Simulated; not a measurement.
**Sensitivity of the G0W0 gap of Cd5B3ClO9 (Cm)**

A base run on Cd5B3ClO9 (Cm), then changed inputs.

Calculated with an electronic-structure code; G0W0 on PBE, plane waves, PAW; PAW set soft_1.

**1. Starting point**

It takes space group Cm (No. 8, monoclinic). Conventional cell: a = 8.172 Å, b = 16.061 Å, c = 3.474 Å, α = 90.00°, β = 99.29°, γ = 90.00°. Cd has 5 O at 2.19 to 2.37 Å and 1 Cl at 2.56 Å nearest. Nearest to Cd lie 6 O at 2.30 to 2.67 Å. Nearest to Cd lie 4 O at 2.17 to 2.36 Å and 2 Cl at 2.57 to 2.61 Å. Nearest to B lie 3 O at 1.38 Å. Nearest to B lie 3 O at 1.38 to 1.40 Å. Cl has 4 Cd at 2.56 to 2.61 Å nearest. Farther neighbours and most contacts between anions are not listed.

Geometry: measured cell, ions relaxed with PBE. The runs that relaxed it are not among those shown.

**2. The base run: 2×2×4 mesh, 169 empty bands, screening to 48 eV, PAW set soft_1 files**

Now the one-shot GW correction: screening in the RPA, then the self-energy of the levels asked for. This step takes PAW set soft_1 files.

The input, input.yaml:

```yaml
crystal:
  lattice:
    - [4.086, -8.0305, 0.0]
    - [4.086, 8.0305, 0.0]
    - [-0.5610688069, 0.0, 3.4284942182]
  atoms:
    - { symbol: Cd, position: [0.9903899046, 0.7342556792, 0.5662659888] }
    - { symbol: Cd, position: [0.7342556792, 0.9903899046, 0.5662659888] }
    - { symbol: Cd, position: [0.3113911839, 0.6630019832, 0.9124457693] }
    - { symbol: Cd, position: [0.6630019832, 0.3113911839, 0.9124457693] }
    - { symbol: Cd, position: [0.2871762088, 0.2871762088, 0.3102574688] }
    - { symbol: B, position: [0.6210609171, 0.6210609171, 0.9737592675] }
    - { symbol: B, position: [0.972075933, 0.3689018994, 0.3370010488] }
    - { symbol: B, position: [0.3689018994, 0.972075933, 0.3370010488] }
    - { symbol: Cl, position: [0.049188481, 0.049188481, 0.7118210963] }
    - { symbol: O, position: [0.7759792855, 0.623579409, 0.0193502893] }
    - { symbol: O, position: [0.623579409, 0.7759792855, 0.0193502893] }
    - { symbol: O, position: [0.4502306784, 0.4502306784, 0.8744954667] }
    - { symbol: O, position: [0.1618372402, 0.4552599818, 0.3467663233] }
    - { symbol: O, position: [0.4552599818, 0.1618372402, 0.3467663233] }
    - { symbol: O, position: [0.1966350256, 0.8360258997, 0.1252240285] }
    - { symbol: O, position: [0.8360258997, 0.1966350256, 0.1252240285] }
    - { symbol: O, position: [0.9120354728, 0.4534148167, 0.5549599024] }
    - { symbol: O, position: [0.4534148167, 0.9120354728, 0.5549599024] }
kpoints:
  mp_grid: { grid: [2, 2, 4] }
hamiltonian:
  xc: pbe
  pseudopotentials: { kind: paw, paw: { folder: soft_1 } }
scf:
  occupations: { method: fixed }
gw:
  n_empty_bands: 169
  ecut_chi: 48
  qp_bands: [v4, c4]
  qp_kpoints: band_edges
  screening: { model: contour_deformation }
```

On the command line:

```sh
$ dft run input.yaml --threads 2 --pin off --max-ram 92160MiB --backend cuda --events-out ev --progress --plain --runs-dir out --devices 1 --max-vram 13GiB
```

Numbers of over 12 decimals in the logs are rounded to 6 here.

What it wrote:

```text
GPUs: using 1 of 1 available (devices: 1).
Engine: dft, x86_64-unknown-linux-gnu
Pseudopotentials: kind: paw
Pseudopotential: Cd, paw, valence charge 20, recommended cutoff 420 eV (normal), soft_1/Cd.paw
Pseudopotential: B, paw, valence charge 3, recommended cutoff 420 eV (normal), soft_1/B.paw
Pseudopotential: Cl, paw, valence charge 7, recommended cutoff 420 eV (normal), soft_1/Cl.paw
Pseudopotential: O, paw, valence charge 6, recommended cutoff 420 eV (normal), soft_1/O.paw
Functional definition: PBE
  parameter kappa = 0.804
  parameter beta = 0.066725
  exchange = pbe_x(kappa = kappa, mu = beta*pi^2/3)
  correlation = pbe_c(beta = beta)
device memory: the entry about to start is reckoned to put 3.4 GiB on a device that reports 64.3 GiB free (of which the cap on the GPU budget leaves the run 13.0 GiB)
GPU FFT provider: cuFFT
GPU libraries: cuBLAS 13.8.2, cuFFT 12.4.0, cuSOLVER 12.3.4
Crystal: 18 atoms, lattice volume = 224.996 Å³
Basis set: ecut = 420 eV, 4399 PW (Γ)
Bands: 103, of which v1, the nominal top of the filled ones, is band 85 counted from 1 (84 counted from 0)
Symmetry: 2 space group operations
Space group: Cm (ITA 8), of the structure as read, at distance tolerance 6.1e-5 Å
k-points: 9 of 16 (time reversal used)
Non-local potential: Cd, projectors of the file, l = 0: 3, l = 1: 2, l = 2: 2, l = 3: 1
Non-local potential: B, projectors of the file, l = 0: 2, l = 1: 2, l = 2: 1
Non-local potential: Cl, projectors of the file, l = 0: 2, l = 1: 2, l = 2: 1
Non-local potential: O, projectors of the file, l = 0: 2, l = 1: 2, l = 2: 1
PAW form: soft (Blöchl's): semilocal exchange-correlation on the pseudo side does not see the compensation charge
PAW one-centre angular grid: Cd, 590 points (default); XC on 64 Gauss nodes
PAW one-centre angular grid: B, 110 points (default); XC on 64 Gauss nodes
PAW one-centre angular grid: Cl, 110 points (default); XC on 64 Gauss nodes
PAW one-centre angular grid: O, 110 points (default); XC on 64 Gauss nodes
Initial density: superposition of atomic densities (chi_scale 0.1, normalization cell, long waves kept (reshape's long-wave potential 0.07 eV rms))
Initial wavefunctions: pseudopotential atomic-orbital guess
GPU buffer pool allocated for 98304 grid points (all kernels)
GPU transforms: local potential and band sums: pruned to the plane-wave sphere, on 64×64×24
Functional: x = pbe(κ = 0.804, μ = 0.219515), c = pbe(β = 0.066725)
SCF iter   1: F=—  HF=-47940.488101 eV  |F-HF|=—  |Δ(HF+E_count)|=         —  Δρ=9.48e-2  dr2=1.84e1  ethr=3.10e-3  ⟨swp⟩=5.0  Hψ=2802  notcnv=0  defer=141
preconditioner: auto → Resta (q_TF=auto, 2.604 Å⁻¹)  ε∞=4.5  [insulator: Δε(μ)=1.856 eV  Ē_g=15.061 eV  n_scr=66 (ndim 8)  ℏωp=28.2 eV  f_vac=0.009  ε∞_Penn≈4.5]
[...]
NSCF: frozen V_eff on 1 k-points
device memory: the entry about to start is reckoned to put 1.4 GiB on a device that reports 46.0 GiB free (of which the cap on the GPU budget leaves the run 13.0 GiB)
NSCF: frozen V_eff on 1 k-points
SCF converged after 11 iterations
Free energy (F): -47934.093513 eV
Harris-Foulkes:  -47934.093513 eV  (|F-HF|=4.29e-8)
Internal energy: -47934.093513 eV  (E = F + TS)
E sigma→0 (E₀):  -47934.093513 eV
Fermi energy:    8.408493 eV
--- Per-component energies (eV) ---
  E_band       = -2253.381450
  E_kinetic    = 4031.067540
  E_local      = -20559.691901  (includes V_loc(G=0)·N_el)
  E_nonlocal   = 1145.605604
  E_hartree    = 9183.856552
  E_xc         = -1629.557478
  E_vxc        = -2030.190813  (∫ρ·V_xc dr)
  E_paw        = -22868.977499  (= ΣΔE_a)
  E_vpaw       = -3207.890088  (= ΣTr[D̂ρ^β])
  E_aug_tail   = 0.008972  (compensation charges beyond the density's cutoff)
  E_ewald      = -17236.405304
  E_smearing   = -0.000000  (= −TS)
  E_closure    = 0.000000  (closes the sum)
  Σ components = -47934.093513   (vs F -47934.093513, Δ=0.00e0)
--- Band table (eV; the first three rows and the last of 9) ---
  k-point 0: bands = [... 81 lower, 7.8611, 7.9874, 8.2094, 8.3481, 10.3931, 13.0114, 13.3064, 13.5003, ... 14 higher]
  k-point 1: bands = [... 81 lower, 7.7518, 8.0543, 8.0872, 8.3819, 11.8649, 13.6533, 13.6917, 13.9737, ... 14 higher]
  k-point 2: bands = [... 81 lower, 7.8947, 7.9022, 8.1858, 8.4085, 13.1012, 13.5160, 13.9646, 14.1072, ... 14 higher]
  k-point 8: bands = [... 81 lower, 7.7706, 7.8560, 8.2267, 8.3343, 13.2291, 13.7122, 13.7540, 13.8392, ... 14 higher]
--- G₀W₀: contour deformation, 6 samples at zero and on the imaginary axis and 2 off it, 16 q-points, 169 empty bands' worth ---
  eigenvalues of the whole cell's RPA ε∞ on this k-mesh (on a slab, of 1 + 4πα/V) = 3.5584, 3.8370, 3.9959; static W/v taken at q = 0 is 0.264595
  gw.qp_kpoints: band_edges: 9 of 9 stored k-points solved, in 1 pass; an edge of the gap read off the rows below is read off those points alone
    ik  band        ε_KS         Σx   Σc(E_QP)       V_xc       Z   E_QP_lin       E_QP  E_QP is
     0    82      7.8611   -27.6276     4.4128   -22.6332  0.7817     7.2748     7.2795  root
     0    83      7.9874   -26.9113     4.9480   -21.3296  0.7666     7.3471     7.3537  root
     0    84      8.2094   -27.3819     4.9386   -21.8530  0.7666     7.6134     7.6191  root
     0    85      8.3481   -27.3547     5.0201   -21.8067  0.7645     7.8157     7.8202  root
     0    86     10.3931   -10.3192    -3.3430   -14.5462  0.8347    11.2837    11.2771  root
     0    87     13.0114    -9.3278    -3.6265   -14.0892  0.8260    14.1608    14.1464  root
     0    88     13.3064   -12.5118    -3.4480   -17.4688  0.8066    14.8474    14.8154  root
     0    89     13.5003   -10.7415    -3.7221   -15.8693  0.8199    14.9308    14.9059  root
[...]
8    86     13.2291    -9.0850    -3.8985   -14.4546  0.8255    14.7269    14.7003  root
     8    87     13.7122    -9.9501    -3.9966   -15.4906  0.8167    15.2908    15.2560  root
     8    88     13.7540   -11.0082    -3.8665   -16.4680  0.8139    15.3852    15.3473  root
     8    89     13.8392   -10.1857    -3.8547   -15.5697  0.8192    15.4002    15.3684  root
```

Run time: 21 s. Hardware: 1 × NVIDIA H100 80GB HBM3 (shared by 6 runs) with 2 threads of AMD EPYC 7R13 (Zen 3), shared host; peak memory 1.3 GiB; 24 s of CPU time.

In the SCF lines HF is the Harris–Foulkes energy and dr2 the Hartree energy of the density residual, in eV; the loop may stop once dr2 is under the threshold and the program's other checks hold. Hψ counts applications of the Hamiltonian.

Numbers from this step:

```
bands summed                                 : 254
RPA ε∞ on this mesh (eigenvalues)            : 3.558, 3.837, 3.996
plane waves in the screening matrix          : 165
q-points in the mesh                         : 16
G0W0 gap on the mesh                         : 3.402 eV
k of the valence top                         : 0, 0, -0.5
k of the conduction bottom                   : 0, 0, 0
starting gap on the mesh                     : 1.985 eV
Z at the valence top                         : 0.7712
Z at the conduction bottom                   : 0.8347
least direct G0W0 gap on the computed points : 3.457 eV
```

The gap on the mesh goes from 1.98 eV to 3.40 eV, a correction of +1.42 eV. Between the two edge states, bare exchange in place of the xc potential would open the gap by 9.57 eV, and correlation takes back 8.15 eV.

**3. Variant: no symmetry**

input.yaml, as its differences from that of step 2:

```diff
@@ -24,2 +24,3 @@
     - { symbol: O, position: [0.4534148167, 0.9120354728, 0.5549599024] }
+  symmetry: { detect: false }
 kpoints:
@@ -32,4 +33,4 @@
 gw:
-  n_empty_bands: 169
-  ecut_chi: 48
+  n_empty_bands: 237
+  ecut_chi: 60
   qp_bands: [v4, c4]
```

What it wrote:

```text
GPUs: using 1 of 1 available (devices: 1).
[...]
GPU FFT provider: cuFFT
GPU libraries: cuBLAS 13.8.2, cuFFT 12.4.0, cuSOLVER 12.3.4
Crystal: 18 atoms, lattice volume = 224.996 Å³
Basis set: ecut = 420 eV, 4399 PW (Γ)
Bands: 103, of which v1, the nominal top of the filled ones, is band 85 counted from 1 (84 counted from 0)
Symmetry: 1 space group operations
k-points: 12 of 16 (time reversal used)
[...]
GPU buffer pool allocated for 98304 grid points (all kernels)
[...]
SCF iter   1: F=—  HF=-47940.488123 eV  |F-HF|=—  |Δ(HF+E_count)|=         —  Δρ=9.48e-2  dr2=1.84e1  ethr=3.10e-3  ⟨swp⟩=4.9  Hψ=3729  notcnv=0  defer=189
[...]
SCF iter  11: F=-47934.093513 eV  HF=-47934.093513 eV  |F-HF|=4.28e-8  |Δ(HF+E_count)|=   4.59e-7  Δρ=7.19e-6  dr2=9.94e-8  ethr=5.88e-11  ⟨swp⟩=11.8  Hψ=5312  notcnv=0
SCF 1 converged in 11 iterations: F = -47934.093513 eV  dr2 = 9.94e-8
[...]
NSCF: frozen V_eff on 12 k-points
[...]
G₀W₀ screening: q 1/12
[... further progress lines ...]
[...]
SCF converged after 11 iterations
Free energy (F): -47934.093513 eV
[...]
Internal energy: -47934.093513 eV  (E = F + TS)
E sigma→0 (E₀):  -47934.093513 eV
Fermi energy:    8.408493 eV
[...]
--- Band table (eV; the first three rows and the last of 12) ---
  k-point 0: bands = [... 81 lower, 7.8611, 7.9874, 8.2094, 8.3481, 10.3931, 13.0114, 13.3064, 13.5003, ... 14 higher]
  k-point 1: bands = [... 81 lower, 7.7518, 8.0543, 8.0872, 8.3819, 11.8649, 13.6533, 13.6917, 13.9737, ... 14 higher]
  k-point 2: bands = [... 81 lower, 7.8947, 7.9022, 8.1858, 8.4085, 13.1012, 13.5160, 13.9646, 14.1072, ... 14 higher]
  k-point 11: bands = [... 81 lower, 7.7706, 7.8560, 8.2267, 8.3343, 13.2291, 13.7122, 13.7540, 13.8392, ... 14 higher]
[...]
0    82      7.8611   -27.6276     4.4053   -22.6332  0.7788     7.2672     7.2720  root
     0    83      7.9874   -26.9113     4.9500   -21.3296  0.7639     7.3492     7.3557  root
     0    84      8.2094   -27.3819     4.9436   -21.8530  0.7638     7.6186     7.6241  root
     0    85      8.3481   -27.3547     5.0244   -21.8067  0.7615     7.8202     7.8245  root
     0    86     10.3931   -10.3192    -3.4323   -14.5462  0.8331    11.1930    11.1879  root
     0    87     13.0114    -9.3278    -3.7405   -14.0892  0.8246    14.0435    14.0323  root
     0    88     13.3064   -12.5118    -3.5635   -17.4688  0.8042    14.7259    14.6999  root
     0    89     13.5003   -10.7415    -3.8509   -15.8693  0.8181    14.7967    14.7771  root
[...]
11    86     13.2291    -9.0850    -4.0675   -14.4546  0.8238    14.5510    14.5311  root
    11    87     13.7122    -9.9501    -4.1662   -15.4906  0.8149    15.1127    15.0864  root
    11    88     13.7540   -11.0082    -4.0244   -16.4680  0.8118    15.2185    15.1895  root
    11    89     13.8392   -10.1857    -4.0126   -15.5697  0.8173    15.2348    15.2105  root
```

Elapsed: 26 s, on 1 × NVIDIA H100 80GB HBM3 (shared by 6 runs) with 2 threads; peak memory 1.5 GiB; 39 s of CPU time.

The G0W0 gap on the mesh is 3.309 eV.

Against the base:

```
              setting  base  variant
          empty bands   169      237
screening cutoff (eV)    48       60
   symmetry detection     -    false
```

```csv
quantity,variant,base
starting gap on the mesh,1.985,1.985
G0W0 gap on the mesh,3.309,3.402
least direct G0W0 gap on the computed points,3.363,3.457
Z at the valence top,0.768,0.771
Z at the conduction bottom,0.833,0.835
```

**4. Summary of results**

| Item | Value |
| --- | --- |
| base | 3.40 eV, 21 s |
| no symmetry | 3.31 eV, 26 s |

**Reading.** No symmetry: the gap moves by −0.09 eV. The variant differs from the base in empty bands, screening cutoff and symmetry detection together, so the change can't be laid to one of them. Symmetry itself changes the cost, not the physics. All runs here use a coarse mesh and modest cutoffs; they test settings and are not final values. The 2×2×4 mesh is coarse for this cell (its supercell is 14 Å along the shortest edge). The RPA ε∞ on it, from the PBE start, is 3.56, 3.84 and 4.00; such meshes misread the long-range screening, most where the gap is narrow. The many-body steps are scalar-relativistic: spin-orbit coupling is not in them.

[Paths, hosts, dates, memory and timing lines, banners, echoed tables and standing remarks are left out of the program output.]

[Logs are printed without paths, hosts, clocks, repeated set-up lines and the standing remarks that a program may print on its own settings, such as how far it seeks lower states.]

[Runs of the session that timed out or met a known fault of the program may be left out.]

[Cells called generated may have been cut or substituted from an entry of the Crystallography Open Database or the Materials Project.]

[Hosts, paths, dates, database ids (printed as entryN), source tags and the programs' standing remarks are cut or masked in the printed files.]
